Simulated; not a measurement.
# Polarisability and absorbance of two-dimensional BiP (model structure), part 2 of 2

Wanted: the polarisability per area and the absorbance of a BiP (model structure) sheet. The cell was made here by substitution or stacking, whether or not such a phase is known.

DFT, PBE, plane-wave PAW, default files, scalar-relativistic, independent-particle optical response without local fields.

So far: Starting point; Relaxation.

## Step 3: Ground state and bands

First the ground state: is it a metal or has it a gap?

This step: DFT, PBE, plane-wave PAW, default files, scalar-relativistic, ground state.

Input file input.yaml:

```yaml
crystal:
  lattice:
    - [3.8822823017, -2.7e-09, 0.0]
    - [1.9411411532, 3.3621550966, 0.0]
    - [0.0, 0.0, 26.5075788741]
  atoms:
    - { symbol: Bi, position: [0.6666666667, 0.6666666667, 0.3525086418] }
    - { symbol: P, position: [0.0, 0.0, 0.2968766262] }
  periodic: [true, true, false]
kpoints:
  mp_grid: { grid: [8, 8, 1] }
  band_path:
    path:
      - [0.0, 0.0, 0.0]
      - [0.0, -0.5, 0.0]
      - [0.33333333, -0.33333333, 0.0]
      - [0.0, 0.0, 0.0]
    npoints: 20
scf:
  occupations: { method: fermi_dirac, width: 0.05 }
  n_extra_bands: 6
hamiltonian:
  xc: pbe
  pseudopotentials: { kind: paw }
output:
  forces: true
  stress: true
  populations: true
  write_bands: true
  write_density: true
  write_potential: true
  elf: true
  volumetric_format: npy
```

Run with:

```console
> dft run input.yaml --threads 4 --pin off --max-ram 8192MiB --backend cpu --events-out ev --progress --plain --runs-dir out
```

Numbers of over 12 decimals in the logs are rounded to 6 here.

Log:

```text
[...]
Crystal: 2 atoms, lattice volume = 345.999 Å³
Basis set: ecut = 420 eV, 6809 PW (Γ), exchange–correlation on 54×54×360 points (8 copies of the dense FFT grid, shifted against one another)
Bands: 16, of which v1, the nominal top of the filled ones, is band 10 counted from 1 (9 counted from 0)
Symmetry: 6 space group operations
[...]
k-points: 10 of 64 (time reversal used)
[...]
SCF iter   1: F=—  HF=-13151.766507 eV  |F-HF|=—  |Δ(HF+E_count)|=         —  Δρ=1.15e-3  dr2=9.61e-3  ethr=1.77e-3  ⟨swp⟩=13.2  Hψ=1612  notcnv=0  defer=1
[...]
SCF iter   7: F=-13151.767951 eV  HF=-13151.767951 eV  |F-HF|=4.50e-8  |Δ(HF+E_count)|=   1.54e-6  Δρ=3.05e-6  dr2=2.88e-8  ethr=5.00e-10  ⟨swp⟩=26.1  Hψ=2085  notcnv=0
SCF 1 converged in 7 iterations: F = -13151.767951 eV  dr2 = 2.88e-8
[...]
NSCF: frozen V_eff on 61 k-points
WARN: The output density's exchange-correlation potential varies sharply where the density is thin. Do not read a vacuum level from v_tot or v_xc, or from such a field of the output density. On a cell that repeats whose density bears no net charge and no dipole along the vacuum's axis use v_es (v_loc + v_h of the components); under efield.dipole_correction with no amplitude use v_es + v_field, which holds any externa [...]
SCF converged after 7 iterations
Free energy (F): -13151.767951 eV
[...]
Internal energy: -13151.767951 eV  (E = F + TS)
E sigma→0 (E₀):  -13151.767951 eV
Entropy (-TS):   -0.000000 eV (-0.000 meV/atom)
Fermi energy:    -4.472714 eV
[...]
--- Forces (eV/Å), atoms counted from 1 ---
  atom   1  Bi    -0.00000000     0.00000000    -0.00278666
  atom   2  P      0.00000000    -0.00000000     0.00281835
  max |Σ_I F_I| component: 3.17e-5 eV/Å
--- 2D stress c σ (N/m, compression-positive) ---
       -0.021793      -0.000000       0.000000
       -0.000000      -0.021793       0.000000
        0.000000       0.000000       0.000000
  P = ½ c Tr σ = -0.0218 N/m
--- Band table (eV; the first three rows and the last of 10) ---
  k-point 0: bands = [... 6 lower, -12.1313, -5.5380, -5.2104, -5.2104, -3.7623, -1.6256, -1.6256, -1.0754, ... 2 higher]
  k-point 1: bands = [... 6 lower, -12.1496, -6.4681, -5.5224, -5.4764, -3.0809, -1.8775, -1.3468, -0.8146, ... 2 higher]
  k-point 2: bands = [... 6 lower, -12.3855, -7.8151, -6.1086, -5.5114, -3.5658, -1.4657, -0.9877, -0.2280, ... 2 higher]
  k-point 9: bands = [... 6 lower, -14.0160, -8.6804, -7.1653, -6.6148, -3.0773, -1.4970, -0.9857, 1.6805, ... 2 higher]
  the weakly bound empty levels are not read free of the cell's end (no_gap_told)
--- Löwdin populations: 2 sites ---
  site symbol       q [e]
     0     Bi     14.7024
     1      P      5.1985
  spilling = 0.004957 (of n_electrons = 20.000000)
```

The job ended after 3 s (4 threads of Intel Xeon 6975P-C (Granite Rapids), shared host; peak memory 0.64 GiB; 11 s of CPU time).

Read-outs, printed or worked out from the files:

```
free energy                  : -13151.7680 eV
Fermi energy                 : -4.473 eV
gap by band count            : 1.448 eV
electrons                    : 20
symmetry operations          : 6
gap on the path              : 1.448 eV
least direct gap on the path : 1.448 eV
```

There is a gap, 1.45 eV on the path, so no carriers' term is needed.

Electronic bands along the path, in eV, zero at the Fermi level; v1 is the highest filled band, c1 the lowest empty one:

| point | v4 | v3 | v2 | v1 | c1 | c2 | c3 | c4 |
| --- | --- | --- | --- | --- | --- | --- | --- | --- |
| Γ | -7.66 | -1.06 | -0.74 | -0.74 | 0.71 | 2.85 | 2.85 | 3.40 |
| halfway | -7.91 | -3.34 | -1.64 | -1.04 | 0.91 | 3.01 | 3.48 | 4.25 |
| M | -9.27 | -3.72 | -2.26 | -2.02 | 1.12 | 2.36 | 3.54 | 5.10 |
| halfway | -9.38 | -3.92 | -2.76 | -2.04 | 1.65 | 2.80 | 3.06 | 5.52 |
| K | -9.68 | -4.34 | -2.45 | -2.37 | 1.25 | 3.04 | 3.68 | 6.53 |
| halfway | -8.06 | -3.35 | -2.54 | -1.03 | 1.64 | 2.72 | 3.33 | 4.49 |
| Γ | -7.66 | -1.06 | -0.74 | -0.74 | 0.71 | 2.85 | 2.85 | 3.40 |

The electronic bands as a text plot (rows in eV, shown from -8.7 to 4.8 only):

```
    4.6 |+++++++    ++++                           ++++   +++++++
    4.0 |      +++++                                   +++++
    3.4 |+++++++++++++++++++++++++  +++++++++++++++++++++++++++++
    2.9 |++++++++++++++++         +++++++++++++    +++++    +++++
    2.3 |                +++++++++             ++++     +++++
    1.7 |                        +++++       ++++++++++++++++
    1.2 |  +++++++++    +++++++++     +++++++                ++
    0.6 |++         ++++                                       ++
    0.0 |
   -0.5 |***                                                   **
   -1.1 |**************                          ****************
   -1.7 |    *   ***********                 ****       **  **
   -2.2 |     **       **********************         **  **
   -2.8 |       **               *******  *****    *** ***
   -3.4 |         ****                         ********
   -3.9 |             *****************     ****
   -4.5 |                              *****
   -5.1 |
   -5.6 |
   -6.2 |
   -6.8 |
   -7.3 |
   -7.9 |*************                               ************
   -8.5 |             ***                        ****
         Γ                   M           K                      Γ
```

ELF in the ca plane at fractional y = 0.000, with atoms of P within 0.2 Å of it. It is the smooth field of the valence electrons, not physical close to the nuclei.

Ten even steps from '0' (0.00) to '9' (0.95), each cell a mean:
```
00000000000013689993036531000000000000000000
00000000000002478998787532110000000000000000
00000000000000136788776433332100000000000000
00000000000000001234444334554210000000000000
00000000000000000001123344565421000000000000
00000000000000000011233344555320000000000000
00000000000000013566665434443210000000000000
00000000000001357898887532211000000000000000
00000000000012579996367531100000000000000000
00000000000013689992016531000000000000000000
```
Atoms in or near the plane, at fractional coordinates: P at (0.30, 0.00).

Valence density in the ca plane at fractional y = 0.000, with atoms of P within 0.2 Å of it. It is the smooth field of the valence electrons, not physical close to the nuclei.

Ten even steps from '0' (0.00 e/Å³) to '9' (0.69 e/Å³), each cell a mean:
```
00000000000000001596477421000000000000000000
00000000000000001368996321000000000000000000
00000000000000000124554322100000000000000000
00000000000000000001223443210000000000000000
00000000000000000000123454210000000000000000
00000000000000000001123454210000000000000000
00000000000000000012333332100000000000000000
00000000000000000246775321100000000000000000
00000000000000001489797321000000000000000000
00000000000000001595158410000000000000000000
```
Atoms in or near the plane, at fractional coordinates: P at (0.30, 0.00).

## Step 4: Spectrum

The spectrum is a sum over vertical transitions between filled and empty bands at the fixed density, so many empty bands are needed.

This step: DFT, PBE, plane-wave PAW, default files, scalar-relativistic, independent-particle optical response without local fields.

input.yaml, the sections that differ from step 3:

```yaml
kpoints:
  mp_grid: { grid: [8, 8, 1] }
scf:
  occupations: { method: fixed }
output:
  optics:
    e_range: [0, 10]
    de: 0.05
    sigma: 0.15
    nscf_kmesh: { grid: [15, 15, 1] }
    bands: { spectra_wanted_up_to: 10 }
# crystal, hamiltonian: as in step 3
```

Log:

```text
[...]
Crystal: 2 atoms, lattice volume = 345.999 Å³
Basis set: ecut = 420 eV, 6809 PW (Γ)
Bands: 14, of which v1, the nominal top of the filled ones, is band 10 counted from 1 (9 counted from 0)
Symmetry: 6 space group operations
[...]
k-points: 10 of 64 (time reversal used)
[...]
SCF iter   1: F=—  HF=-13151.766501 eV  |F-HF|=—  |Δ(HF+E_count)|=         —  Δρ=1.12e-3  dr2=8.77e-3  ethr=1.77e-3  ⟨swp⟩=8.2  Hψ=933  notcnv=0  defer=17
[...]
SCF iter  10: F=-13151.767984 eV  HF=-13151.767984 eV  |F-HF|=3.09e-11  |Δ(HF+E_count)|=  2.36e-11  Δρ=3.68e-8  dr2=4.14e-12  ethr=1.00e-12  ⟨swp⟩=13.6  Hψ=1193  notcnv=0
SCF 1 converged in 10 iterations: F = -13151.767984 eV  dr2 = 4.14e-12
[...]
output.optics: what the bands over the 40 summed would add to eps1, eps2 and the energy-loss function is held between a lower and an upper bound (8 Lanczos steps). eps1, eps2 and their loss function (loss_summed_bands) are given on every row as the summed bands alone make them. Along an axis, on a row where the two bounds hold the loss function to about 1 % of the greater of itself and 0.5 % of |1/eps|, its cell (loss_completed) is given, with the completed eps1 and eps2 that it is formed of (a cell that is left empty reads nan in the table and null in the record). The two bounds hold it so along every axis on all 201 rows up to 10.000 eV. [rest of the remark cut]
SCF converged after 10 iterations
Free energy (F): -13151.767984 eV
[...]
Internal energy: -13151.767984 eV  (E = F + TS)
E sigma→0 (E₀):  -13151.767984 eV
Fermi energy:    -5.210545 eV
[...]
--- Band table (eV; the first three rows and the last of 10) ---
  k-point 0: bands = [... 6 lower, -12.1314, -5.5381, -5.2105, -5.2105, -3.7624, -1.6257, -1.6257, -1.0756]
  k-point 1: bands = [... 6 lower, -12.1497, -6.4683, -5.5226, -5.4765, -3.0810, -1.8776 (-1.8776°), -1.3469, -0.8152]
  k-point 2: bands = [... 6 lower, -12.3857, -7.8153, -6.1088, -5.5115, -3.5660, -1.4657 (-1.4656°), -0.9878, -0.2283]
  k-point 9: bands = [... 6 lower, -14.0161, -8.6805, -7.1655, -6.6149, -3.0774, -1.4971, -0.9858, 1.6805]
  ° read free of the cell's end (the report's vacuum.weakly_bound_levels)
```

It took 14 s on 4 threads; peak memory 1.2 GiB.

Numbers from this step:

```
static polarisability along x                         : 5.733 Å
onset (0.5 % absorbance, or the direct gap if higher) : 1.448 eV
strongest absorbance peak                             : 3.470 eV
peak absorbance                                       : 18.40 %
least direct gap on the mesh                          : 1.448 eV
bands summed                                          : 40
spectra valid up to                                   : 14.63 eV
program's estimate of the k-sum error in Im epsilon   : 0.04 %
electrons in the f-sum                                : 11.65
```

The absorbance of the free sheet, E ∥ x or y has structure finer than the step of the table below, so its rows give means over 0.25 eV, whole bins alone (the curve runs from 0 to 10 eV). Peaks (eV: height): 2.600: 17.9, 3.450: 18.4, 7.250: 5.44.

Absorbance of the free sheet, E ∥ x or y against photon energy; means over each step:

| photon energy (eV) | absorbance of the free sheet, E ∥ x or y (%) |
| --- | --- |
| 1.00 | 5.0e-4 |
| 1.25 | 0.177 |
| 1.50 | 1.80 |
| 1.75 | 3.06 |
| 2.00 | 5.79 |
| 2.25 | 8.48 |
| 2.50 | 15.1 |
| 2.75 | 15.4 |
| 3.00 | 12.6 |
| 3.25 | 14.8 |
| 3.50 | 17.7 |
| 3.75 | 14.3 |
| 4.00 | 13.4 |
| 4.25 | 14.4 |
| 4.50 | 11.8 |
| 4.75 | 12.1 |
| 5.00 | 11.3 |
| 5.25 | 8.57 |
| 5.50 | 6.66 |
| 5.75 | 4.24 |
| 6.00 | 2.95 |
| 6.25 | 3.60 |
| 6.50 | 3.12 |
| 6.75 | 2.74 |
| 7.00 | 3.81 |
| 7.25 | 5.25 |
| 7.50 | 4.35 |
| 7.75 | 3.72 |
| 8.00 | 3.79 |
| 8.25 | 3.61 |
| 8.50 | 2.78 |
| 8.75 | 2.94 |
| 9.00 | 3.01 |
| 9.25 | 3.95 |
| 9.50 | 4.30 |
| 9.75 | 3.38 |

The Im polarisability per area, E ∥ x or y has structure finer than the step of the table below, so its rows give means over 0.25 eV, whole bins alone (the curve runs from 0 to 10 eV). Peaks (eV: height): 2.600: 13.3, 3.450: 10.4.

Table of Im polarisability per area, E ∥ x or y by photon energy; means over each step:

photon energy (eV), Im polarisability per area, E ∥ x or y (Å) and a bar:
```
     1.00        0.0 
     1.25        0.2 #
     1.50        1.9 #####
     1.75        2.8 #######
     2.00        4.8 #############
     2.25        6.5 #################
     2.50       11.4 ##############################
     2.75       10.6 ############################
     3.00        7.6 ####################
     3.25        8.5 ######################
     3.50        9.8 ##########################
     3.75        7.1 ###################
     4.00        6.1 ################
     4.25        6.3 #################
     4.50        4.7 #############
     4.75        4.6 ############
     5.00        4.0 ###########
     5.25        2.8 #######
     5.50        2.1 #####
     5.75        1.2 ###
     6.00        0.8 ##
     6.25        0.9 ##
     6.50        0.8 ##
     6.75        0.7 ##
     7.00        0.9 ##
     7.25        1.2 ###
     7.50        1.0 ###
     7.75        0.8 ##
     8.00        0.8 ##
     8.25        0.7 ##
     8.50        0.5 #
     8.75        0.5 #
     9.00        0.5 #
     9.25        0.7 ##
     9.50        0.7 ##
     9.75        0.6 #
```

The Re polarisability per area, E ∥ x or y by photon energy:

| photon energy (eV) | Re polarisability per area, E ∥ x or y (Å) |
| --- | --- |
| 0.0 | 5.73 |
| 0.5 | 5.94 |
| 1.0 | 6.74 |
| 1.5 | 9.03 |
| 2.0 | 9.67 |
| 2.5 | 8.88 |
| 3.0 | 1.55 |
| 3.5 | -0.719 |
| 4.0 | -1.69 |
| 4.5 | -3.19 |
| 5.0 | -3.59 |
| 5.5 | -3.35 |
| 6.0 | -2.14 |
| 6.5 | -1.69 |
| 7.0 | -0.918 |
| 7.5 | -1.36 |
| 8.0 | -1.13 |
| 8.5 | -1.03 |
| 9.0 | -0.771 |
| 9.5 | -0.865 |
| 10.0 | -0.809 |

## Step 5: Static response with local fields

A static field by perturbation theory: the induced potential is included, and the Born charges come with it.

This step: DFT, PBE, plane-wave PAW, default files, scalar-relativistic, static field response by perturbation theory with local fields.

Changes to input.yaml since step 4:

```diff
@@ -16,8 +16,2 @@
   pseudopotentials: { kind: paw }
-output:
-  optics:
-    e_range: [0, 10]
-    de: 0.05
-    sigma: 0.15
-    nscf_kmesh: { grid: [15, 15, 1] }
-    bands: { spectra_wanted_up_to: 10 }
+dielectric: {}
```

Log:

```text
[...]
Crystal: 2 atoms, lattice volume = 345.999 Å³
Basis set: ecut = 420 eV, 6809 PW (Γ), exchange–correlation on 54×54×360 points (8 copies of the dense FFT grid, shifted against one another)
Bands: 14, of which v1, the nominal top of the filled ones, is band 10 counted from 1 (9 counted from 0)
Symmetry: 6 space group operations
k-points: 21 of 64 (irreducible under 2 space group operations, time reversal used)
[...]
SCF iter   1: F=—  HF=-13151.766599 eV  |F-HF|=—  |Δ(HF+E_count)|=         —  Δρ=1.12e-3  dr2=8.76e-3  ethr=1.77e-3  ⟨swp⟩=8.3  Hψ=1975  notcnv=0  defer=37
[...]
SCF iter  10: F=-13151.767951 eV  HF=-13151.767951 eV  |F-HF|=3.09e-11  |Δ(HF+E_count)|=  3.00e-10  Δρ=3.33e-8  dr2=3.30e-12  ethr=1.00e-12  ⟨swp⟩=14.2  Hψ=2089  notcnv=0
SCF 1 converged in 10 iterations: F = -13151.767951 eV  dr2 = 3.30e-12
[...]
DFPT response loops at Γ: preconditioner auto → none (the input reference at scf.mixing.eps_inf says where Resta's filter doesn't serve); β = 0.50; Broyden in place of MSR1
── the response to a field inside a basis, on 14×14×1 k-points: an SCF that follows is theirs, and a resumed run solves both again ──
Bands: 11, of which v1, the nominal top of the filled ones, is band 10 counted from 1 (9 counted from 0)
k-points: 56 of 196 (irreducible under 2 space group operations, time reversal used)
[...]
Eigensolver: Dense (56 Hₖ)
SCF iter   1: F=—  HF=-13151.769853 eV  |F-HF|=—  |Δ(HF+E_count)|=         —  Δρ=7.40e-5  dr2=3.13e-5  ethr=1.00e-1
[...]
SCF iter   5: F=-13151.769851 eV  HF=-13151.769851 eV  |F-HF|=2.54e-9  |Δ(HF+E_count)|=   5.45e-8  Δρ=1.42e-6  dr2=5.00e-9  ethr=6.65e-10
SCF 1 converged in 5 iterations: F = -13151.769851 eV  dr2 = 5.00e-9
[...]
SCF converged after 10 iterations
Free energy (F): -13151.767951 eV
[...]
Internal energy: -13151.767951 eV  (E = F + TS)
E sigma→0 (E₀):  -13151.767951 eV
Fermi energy:    -5.210607 eV
[...]
--- Band table (eV; the first three rows and the last of 21) ---
  k-point 0: bands = [... 6 lower, -12.1315, -5.5382, -5.2106, -5.2106, -3.7625, -1.6258, -1.6258, -1.0761]
  k-point 1: bands = [... 6 lower, -12.1498, -6.4683, -5.5226, -5.4766, -3.0811, -1.8777 (-1.8777°), -1.3470, -0.8153]
  k-point 2: bands = [... 6 lower, -12.3857, -7.8154, -6.1088, -5.5116, -3.5660, -1.4659 (-1.4658°), -0.9879, -0.2286]
  k-point 20: bands = [... 6 lower, -13.4714, -8.2921, -7.6392, -6.0958, -2.7922, -1.9053, -0.8909, 1.1225]
  ° read free of the cell's end (the report's vacuum.weakly_bound_levels)
--- Dielectric response (ions clamped): 3 representative field directions + reference, inside a basis on a mesh of 196 k-points (Σ response iterations 15) ---
  ε∞ (high-frequency dielectric tensor):
        3.495182     0.000000     0.000000
        0.000000     3.495182    -0.000000
        0.000000    -0.000000     1.160343
  α∞ (the layer's polarisability for a field applied outside it; Å, Gaussian; ε∞ is over the cell's 26.508 Å):
        5.263352     0.000000     0.000000
        0.000000     5.263352    -0.000000
        0.000000    -0.000000     0.338229
  Born effective charges Z* (e; rows j = field, columns β = displacement):
    site 0:
         1.62429   -0.00000    0.00000
        -0.00000    1.62429   -0.00000
         0.00000   -0.00000    0.01556
    site 1:
        -1.62429    0.00000   -0.00000
         0.00000   -1.62429    0.00000
        -0.00000    0.00000   -0.01556
  Z* charge neutrality: 3.481e-3 e pre-enforcement
  solved inside a basis spanned on kpoints, on 14×14×1 k-points, its susceptibility summed on 20×20×1: ε∞ is read to err by 1.2e-2, Z* by 1.8e-2 e (field_mesh: kpoints solves on kpoints); Z* is corrected for what the basis lacks
```

Elapsed: 21 s, on 4 threads; peak memory 1 GiB; 76 s of CPU time.

This step gave:

| Quantity | Value |
| --- | --- |
| static polarisability along x | 5.263 Å |

Polarisability per area with local fields (Å):

```
5.26 0.00 0.00
0.00 5.26 0.00
0.00 0.00 0.34
```

Diagonal elements. Born, by row:

| atom | Z*xx (e) | Z*yy (e) | Z*zz (e) |
| --- | --- | --- | --- |
| Bi1 | 1.624 | 1.624 | 0.016 |
| P2 | -1.624 | -1.624 | -0.016 |

The principal values of the polarisability per area with local fields are 0.34, 5.26 and 5.26 Å.

## Step 6: Outcome

* gap on the path: 1.45 eV
* least direct gap on the path: 1.45 eV
* static polarisability along x: 5.73 Å
* onset (0.5 % absorbance, or the direct gap if higher): 1.45 eV
* strongest absorbance peak: 3.47 eV
* peak absorbance: 18.4 %
* static polarisability along x (static response with local fields): 5.26 Å

What this shows: At this level (PBE, independent particles) the BiP sheet has a static in-plane polarisability of 5.73 Å (5.26 Å with local fields) and absorbs 8.2 % of green light at normal incidence. The gap on the path is direct, 1.45 eV. Lines 0.15 eV wide carry a tail of absorption under the direct gap, past the threshold already at 1.35 eV. In the base run the highest peak of the absorbance is 18.4 % of normally incident light, at 3.47 eV (E ∥ x, up to 10 eV). With local fields and the functional's kernel the static response is 5.26 against 5.73 for independent particles (-8 %). In the base spectrum excitons and phonon-assisted transitions are missing, and so are local fields; PBE gaps are as a rule too small, which pulls the onset down and the polarisability up, while the missing spin-orbit coupling works the other way with such heavy atoms. In the base run ε includes the program's bounded estimate of what the bands above those summed add. Spin-orbit coupling is left out although heavy atoms are present. In the base run the cell is 26.5 Å high, and the in-plane polarisability is (ε − 1) times that height over 4π; a run in another cell uses its own height.

[Logs are printed without paths, hosts, clocks, repeated set-up lines and the standing remarks that a program may print on its own settings, such as how far it seeks lower states.]

[Hosts, paths, dates, database ids (printed as entryN), source tags and the programs' standing remarks are cut or masked in the printed files.]
